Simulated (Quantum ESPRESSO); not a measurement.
# PbSe (Clausthalite): converging a phonon run, part 6 of 6

Aim: how the phonons of PbSe (Clausthalite) move with one setting, and at what cost.

Quantum ESPRESSO 7.5; DFT LDA, scalar-relativistic, plane waves, PseudoDojo norm-conserving pseudopotentials.

So far. Step 29 (Zone-centre response, k mesh 12×12×12): The highest optical mode lies at 46.5 cm⁻¹, +77.7 from the run before. Step 32 (The series together: k divisions): The loosest runs are far off; in its optical modes the run next to the reference lies 77.72 cm⁻¹ from it. The relaxed cell has a = 6.041 Å (conventional setting).

## (56) Linear response at Γ, tr2_ph 1e-14

It starts from a fresh copy of the ground state of step 51.

ph.in reads:

```
phonons
&inputph
   prefix = 'x'
   outdir = './tmp'
   fildyn = 's.dyn'
   tr2_ph = 1.0d-14
   alpha_mix(1) = 0.4
   nmix_ph = 8
/
0.000000000000 0.000000000000 0.000000000000
```

Run with:

```sh
$ OMP_NUM_THREADS=1 mpirun -n 4 ph.x -nk 4 -in ph.in > ph.out
```

Output:

```text
[banners, grids, parts of the stress and lines that vanish by symmetry left out]
[banner, memory and clock lines left out]
Program PHONON v.7.5

     ./tmp/x.save/

     IMPORTANT: XC functional enforced from input :
     Exchange-correlation= PW
                           (   1   4   0   0   0   0   0)
     Any further DFT definition will be discarded
     Please, verify this is what you really want

     G-vector sticks info

     Reading collected, re-writing distributed wavefunctions in ./tmp/

     Number and degeneracy of irreps per q-point
       N         xq(1)         xq(2)         xq(3)   N irreps
       1   0.000000000   0.000000000   0.000000000       2
        3   3

     Calculation of q =    0.0000000   0.0000000   0.0000000

     phonons

     bravais-lattice index     =            2
     lattice parameter (alat)  =      11.4161  a.u.
     unit-cell volume          =     371.9615 (a.u.)^3
     number of atoms/cell      =            2
     number of atomic types    =            2
     kinetic-energy cut-off    =      86.0000  Ry
     charge density cut-off    =     344.0000  Ry
     convergence threshold     =      1.0E-14
     beta                      =       0.4000
     number of iterations used =            8
     Exchange-correlation= PW
                           (   1   4   0   0   0   0   0)

     celldm(1)=   11.41614  celldm(2)=    0.00000  celldm(3)=    0.00000
     celldm(4)=    0.00000  celldm(5)=    0.00000  celldm(6)=    0.00000

     crystal axes: (cart. coord. in units of alat)
               a(1) = ( -0.5000  0.0000  0.5000 )
               a(2) = (  0.0000  0.5000  0.5000 )
               a(3) = ( -0.5000  0.5000  0.0000 )

     reciprocal axes: (cart. coord. in units 2 pi/alat)
               b(1) = ( -1.0000 -1.0000  1.0000 )
               b(2) = (  1.0000  1.0000  1.0000 )
               b(3) = ( -1.0000  1.0000 -1.0000 )

     Atoms inside the unit cell:

     Cartesian axes

     site n.  atom      mass           positions (alat units)
        1  Pb    207.2000   tau(    1) = (    0.00000    0.00000    0.00000  )
        2  Se     78.9710   tau(    2) = (   -0.50000    0.50000    0.50000  )

     Computing dynamical matrix for
                    q = (   0.0000000   0.0000000   0.0000000 )

     49 Sym.Ops. (with q -> -q+G )

     G cutoff = 1135.6313  (  39957 G-vectors)     FFT grid: ( 48, 48, 48)

     number of k points=    72  Gaussian smearing, width (Ry)=  0.0020
                       cart. coord. in units 2pi/alat
        k(    1) = (   0.0000000   0.0000000   0.0000000), wk =   0.0011574
        k(    2) = (  -0.0833333   0.0833333  -0.0833333), wk =   0.0092593
        k(    3) = (  -0.1666667   0.1666667  -0.1666667), wk =   0.0092593
        [... further k-points left out ...]

     PseudoPot. # 1 for Pb read from file:
     ./pseudo/Pb.upf
     Pseudo is Norm-conserving + core correction, Zval = 14.0

     PseudoPot. # 2 for Se read from file:
     ./pseudo/Se.upf
     Pseudo is Norm-conserving + core correction, Zval = 16.0

     Mode symmetry, O_h (m-3m)  point group:

     Atomic displacements:
     There are    2 irreducible representations

     Representation     1      3 modes -  To be done

     Representation     2      3 modes -  To be done

     Alpha used in Ewald sum =   2.8000

     Representation #   1 modes #   1   2   3

     Self-consistent Calculation
```

It took 20 s on 4 MPI ranks of Arm Neoverse V1, shared host.

The run was cut off at its time limit.

## (57) Zone-centre response, tr2_ph 1e-16

It starts from a fresh copy of the ground state of step 51.

Changes to ph.in since step 56:

```diff
@@ -5,3 +5,3 @@
    fildyn = 's.dyn'
-   tr2_ph = 1.0d-14
+   tr2_ph = 1.0d-16
    alpha_mix(1) = 0.4
```

Output:

```text
[banners, grids, parts of the stress and lines that vanish by symmetry left out]
[banner, memory and clock lines left out]
Program PHONON v.7.5

     ./tmp/x.save/

     IMPORTANT: XC functional enforced from input :
     Exchange-correlation= PW
                           (   1   4   0   0   0   0   0)
     Any further DFT definition will be discarded
     Please, verify this is what you really want

     G-vector sticks info

     Reading collected, re-writing distributed wavefunctions in ./tmp/

     Number and degeneracy of irreps per q-point
       N         xq(1)         xq(2)         xq(3)   N irreps
       1   0.000000000   0.000000000   0.000000000       2
        3   3

     Calculation of q =    0.0000000   0.0000000   0.0000000

     phonons

     bravais-lattice index     =            2
     lattice parameter (alat)  =      11.4161  a.u.
     unit-cell volume          =     371.9615 (a.u.)^3
     number of atoms/cell      =            2
     number of atomic types    =            2
     kinetic-energy cut-off    =      86.0000  Ry
     charge density cut-off    =     344.0000  Ry
     convergence threshold     =      1.0E-16
     beta                      =       0.4000
     number of iterations used =            8
     Exchange-correlation= PW
                           (   1   4   0   0   0   0   0)

     celldm(1)=   11.41614  celldm(2)=    0.00000  celldm(3)=    0.00000
     celldm(4)=    0.00000  celldm(5)=    0.00000  celldm(6)=    0.00000

     crystal axes: (cart. coord. in units of alat)
               a(1) = ( -0.5000  0.0000  0.5000 )
               a(2) = (  0.0000  0.5000  0.5000 )
               a(3) = ( -0.5000  0.5000  0.0000 )

     reciprocal axes: (cart. coord. in units 2 pi/alat)
               b(1) = ( -1.0000 -1.0000  1.0000 )
               b(2) = (  1.0000  1.0000  1.0000 )
               b(3) = ( -1.0000  1.0000 -1.0000 )

     Atoms inside the unit cell:

     Cartesian axes

     site n.  atom      mass           positions (alat units)
        1  Pb    207.2000   tau(    1) = (    0.00000    0.00000    0.00000  )
        2  Se     78.9710   tau(    2) = (   -0.50000    0.50000    0.50000  )

     Computing dynamical matrix for
                    q = (   0.0000000   0.0000000   0.0000000 )

     49 Sym.Ops. (with q -> -q+G )

     G cutoff = 1135.6313  (  39957 G-vectors)     FFT grid: ( 48, 48, 48)

     number of k points=    72  Gaussian smearing, width (Ry)=  0.0020
                       cart. coord. in units 2pi/alat
        k(    1) = (   0.0000000   0.0000000   0.0000000), wk =   0.0011574
        k(    2) = (  -0.0833333   0.0833333  -0.0833333), wk =   0.0092593
        k(    3) = (  -0.1666667   0.1666667  -0.1666667), wk =   0.0092593
        [... further k-points left out ...]

     PseudoPot. # 1 for Pb read from file:
     ./pseudo/Pb.upf
     Pseudo is Norm-conserving + core correction, Zval = 14.0

     PseudoPot. # 2 for Se read from file:
     ./pseudo/Se.upf
     Pseudo is Norm-conserving + core correction, Zval = 16.0

     Mode symmetry, O_h (m-3m)  point group:

     Atomic displacements:
     There are    2 irreducible representations

     Representation     1      3 modes -  To be done

     Representation     2      3 modes -  To be done

     Alpha used in Ewald sum =   2.8000

     Representation #   1 modes #   1   2   3

     Self-consistent Calculation
```

It took 22 s on 4 MPI ranks.

The run was cut off at its time limit.

## (58) Linear response at Γ, tr2_ph 1e-18

It starts from a fresh copy of the ground state of step 51.

Changes to ph.in since step 57:

```diff
@@ -5,3 +5,3 @@
    fildyn = 's.dyn'
-   tr2_ph = 1.0d-16
+   tr2_ph = 1.0d-18
    alpha_mix(1) = 0.4
```

Output:

```text
[banners, grids, parts of the stress and lines that vanish by symmetry left out]
[banner, memory and clock lines left out]
Program PHONON v.7.5

     ./tmp/x.save/

     IMPORTANT: XC functional enforced from input :
     Exchange-correlation= PW
                           (   1   4   0   0   0   0   0)
     Any further DFT definition will be discarded
     Please, verify this is what you really want

     G-vector sticks info

     Reading collected, re-writing distributed wavefunctions in ./tmp/

     Number and degeneracy of irreps per q-point
       N         xq(1)         xq(2)         xq(3)   N irreps
       1   0.000000000   0.000000000   0.000000000       2
        3   3

     Calculation of q =    0.0000000   0.0000000   0.0000000

     phonons

     bravais-lattice index     =            2
     lattice parameter (alat)  =      11.4161  a.u.
     unit-cell volume          =     371.9615 (a.u.)^3
     number of atoms/cell      =            2
     number of atomic types    =            2
     kinetic-energy cut-off    =      86.0000  Ry
     charge density cut-off    =     344.0000  Ry
     convergence threshold     =      1.0E-18
     beta                      =       0.4000
     number of iterations used =            8
     Exchange-correlation= PW
                           (   1   4   0   0   0   0   0)

     celldm(1)=   11.41614  celldm(2)=    0.00000  celldm(3)=    0.00000
     celldm(4)=    0.00000  celldm(5)=    0.00000  celldm(6)=    0.00000

     crystal axes: (cart. coord. in units of alat)
               a(1) = ( -0.5000  0.0000  0.5000 )
               a(2) = (  0.0000  0.5000  0.5000 )
               a(3) = ( -0.5000  0.5000  0.0000 )

     reciprocal axes: (cart. coord. in units 2 pi/alat)
               b(1) = ( -1.0000 -1.0000  1.0000 )
               b(2) = (  1.0000  1.0000  1.0000 )
               b(3) = ( -1.0000  1.0000 -1.0000 )

     Atoms inside the unit cell:

     Cartesian axes

     site n.  atom      mass           positions (alat units)
        1  Pb    207.2000   tau(    1) = (    0.00000    0.00000    0.00000  )
        2  Se     78.9710   tau(    2) = (   -0.50000    0.50000    0.50000  )

     Computing dynamical matrix for
                    q = (   0.0000000   0.0000000   0.0000000 )

     49 Sym.Ops. (with q -> -q+G )

     G cutoff = 1135.6313  (  39957 G-vectors)     FFT grid: ( 48, 48, 48)

     number of k points=    72  Gaussian smearing, width (Ry)=  0.0020
                       cart. coord. in units 2pi/alat
        k(    1) = (   0.0000000   0.0000000   0.0000000), wk =   0.0011574
        k(    2) = (  -0.0833333   0.0833333  -0.0833333), wk =   0.0092593
        k(    3) = (  -0.1666667   0.1666667  -0.1666667), wk =   0.0092593
        [... further k-points left out ...]

     PseudoPot. # 1 for Pb read from file:
     ./pseudo/Pb.upf
     Pseudo is Norm-conserving + core correction, Zval = 14.0

     PseudoPot. # 2 for Se read from file:
     ./pseudo/Se.upf
     Pseudo is Norm-conserving + core correction, Zval = 16.0

     Mode symmetry, O_h (m-3m)  point group:

     Atomic displacements:
     There are    2 irreducible representations

     Representation     1      3 modes -  To be done

     Representation     2      3 modes -  To be done

     Alpha used in Ewald sum =   2.8000

     Representation #   1 modes #   1   2   3

     Self-consistent Calculation
```

Run time: 25 s. Hardware: 4 MPI ranks.

The run was cut off at its time limit.

## (59) Linear response at Γ, tr2_ph 1e-20

It starts from a fresh copy of the ground state of step 51.

Changes to ph.in since step 58:

```diff
@@ -5,3 +5,3 @@
    fildyn = 's.dyn'
-   tr2_ph = 1.0d-18
+   tr2_ph = 1.0d-20
    alpha_mix(1) = 0.4
```

Output:

```text
[banners, grids, parts of the stress and lines that vanish by symmetry left out]
[banner, memory and clock lines left out]
Program PHONON v.7.5

     ./tmp/x.save/

     IMPORTANT: XC functional enforced from input :
     Exchange-correlation= PW
                           (   1   4   0   0   0   0   0)
     Any further DFT definition will be discarded
     Please, verify this is what you really want

     G-vector sticks info

     Reading collected, re-writing distributed wavefunctions in ./tmp/

     Number and degeneracy of irreps per q-point
       N         xq(1)         xq(2)         xq(3)   N irreps
       1   0.000000000   0.000000000   0.000000000       2
        3   3

     Calculation of q =    0.0000000   0.0000000   0.0000000

     phonons

     bravais-lattice index     =            2
     lattice parameter (alat)  =      11.4161  a.u.
     unit-cell volume          =     371.9615 (a.u.)^3
     number of atoms/cell      =            2
     number of atomic types    =            2
     kinetic-energy cut-off    =      86.0000  Ry
     charge density cut-off    =     344.0000  Ry
     convergence threshold     =      1.0E-20
     beta                      =       0.4000
     number of iterations used =            8
     Exchange-correlation= PW
                           (   1   4   0   0   0   0   0)

     celldm(1)=   11.41614  celldm(2)=    0.00000  celldm(3)=    0.00000
     celldm(4)=    0.00000  celldm(5)=    0.00000  celldm(6)=    0.00000

     crystal axes: (cart. coord. in units of alat)
               a(1) = ( -0.5000  0.0000  0.5000 )
               a(2) = (  0.0000  0.5000  0.5000 )
               a(3) = ( -0.5000  0.5000  0.0000 )

     reciprocal axes: (cart. coord. in units 2 pi/alat)
               b(1) = ( -1.0000 -1.0000  1.0000 )
               b(2) = (  1.0000  1.0000  1.0000 )
               b(3) = ( -1.0000  1.0000 -1.0000 )

     Atoms inside the unit cell:

     Cartesian axes

     site n.  atom      mass           positions (alat units)
        1  Pb    207.2000   tau(    1) = (    0.00000    0.00000    0.00000  )
        2  Se     78.9710   tau(    2) = (   -0.50000    0.50000    0.50000  )

     Computing dynamical matrix for
                    q = (   0.0000000   0.0000000   0.0000000 )

     49 Sym.Ops. (with q -> -q+G )

     G cutoff = 1135.6313  (  39957 G-vectors)     FFT grid: ( 48, 48, 48)

     number of k points=    72  Gaussian smearing, width (Ry)=  0.0020
                       cart. coord. in units 2pi/alat
        k(    1) = (   0.0000000   0.0000000   0.0000000), wk =   0.0011574
        k(    2) = (  -0.0833333   0.0833333  -0.0833333), wk =   0.0092593
        k(    3) = (  -0.1666667   0.1666667  -0.1666667), wk =   0.0092593
        [... further k-points left out ...]

     PseudoPot. # 1 for Pb read from file:
     ./pseudo/Pb.upf
     Pseudo is Norm-conserving + core correction, Zval = 14.0

     PseudoPot. # 2 for Se read from file:
     ./pseudo/Se.upf
     Pseudo is Norm-conserving + core correction, Zval = 16.0

     Mode symmetry, O_h (m-3m)  point group:

     Atomic displacements:
     There are    2 irreducible representations

     Representation     1      3 modes -  To be done

     Representation     2      3 modes -  To be done

     Alpha used in Ewald sum =   2.8000

     Representation #   1 modes #   1   2   3

     Self-consistent Calculation
      iter #   1   av.it.:  10.6
      thresh= 1.000E-02 alpha_mix =  0.400 |ddv_scf|^2 =  4.041E-06
```

It took 29 s on 4 MPI ranks.

The run was cut off at its time limit.

## (60) Results

| Item | Value |
| --- | --- |
| space group after relaxation | Fm-3m |
| volume per atom | 27.6 Å³ |
| gap on the k-mesh | 0.0577 eV |
| highest optical zone-centre mode (no LO-TO term) | 46.6 cm⁻¹ |
| imaginary optical modes at the zone centre (no q mesh in this session) | none |
| shift between the two tightest values of ecutwfc | 0.0100 cm⁻¹ |
| shift between the two tightest values of k divisions | 78 cm⁻¹ |

In words: The step to the tightest k divisions still moves a mode by 77.7 cm⁻¹, so that series is not converged. Over the series in k divisions the highest listed mode runs from -0.5 to 46.5 cm⁻¹ and the CPU time spans a factor of 14. The step to the tightest ecutwfc moves no mode (acoustic ones at Γ apart) by more than 0.05 cm⁻¹, and from ecutwfc 69 Ry on these modes hold within 1 cm⁻¹ of the tightest run. Over the series in ecutwfc the highest listed mode runs from 46.5 to 124.2 cm⁻¹ and the CPU time spans a factor of 9.1. At the LDA level the optical modes of PbSe (Clausthalite) at the zone centre lie at 47 cm⁻¹. Loose values of k divisions turn the lowest mode imaginary, an artefact that vanishes at the tightest setting. The gap of the first level, 0.058 eV, is of the size of the smearing, so its band edges are partly filled; its soft modes are unreliable, and so are shifts counted from them. These are harmonic frequencies at zero temperature: anharmonic shifts and linewidths and thermal expansion are left out. Spin-orbit coupling is left out, which can matter for the heavy elements here.

[Host names and launcher messages were left out of these logs when they were recorded.]

[Logs are printed without paths, hosts, clocks, repeated set-up lines and the standing remarks that a program may print on its own settings, such as how far it seeks lower states.]

[Hosts, paths, dates, database ids (printed as entryN), source tags and the programs' standing remarks are cut or masked in the printed files.]
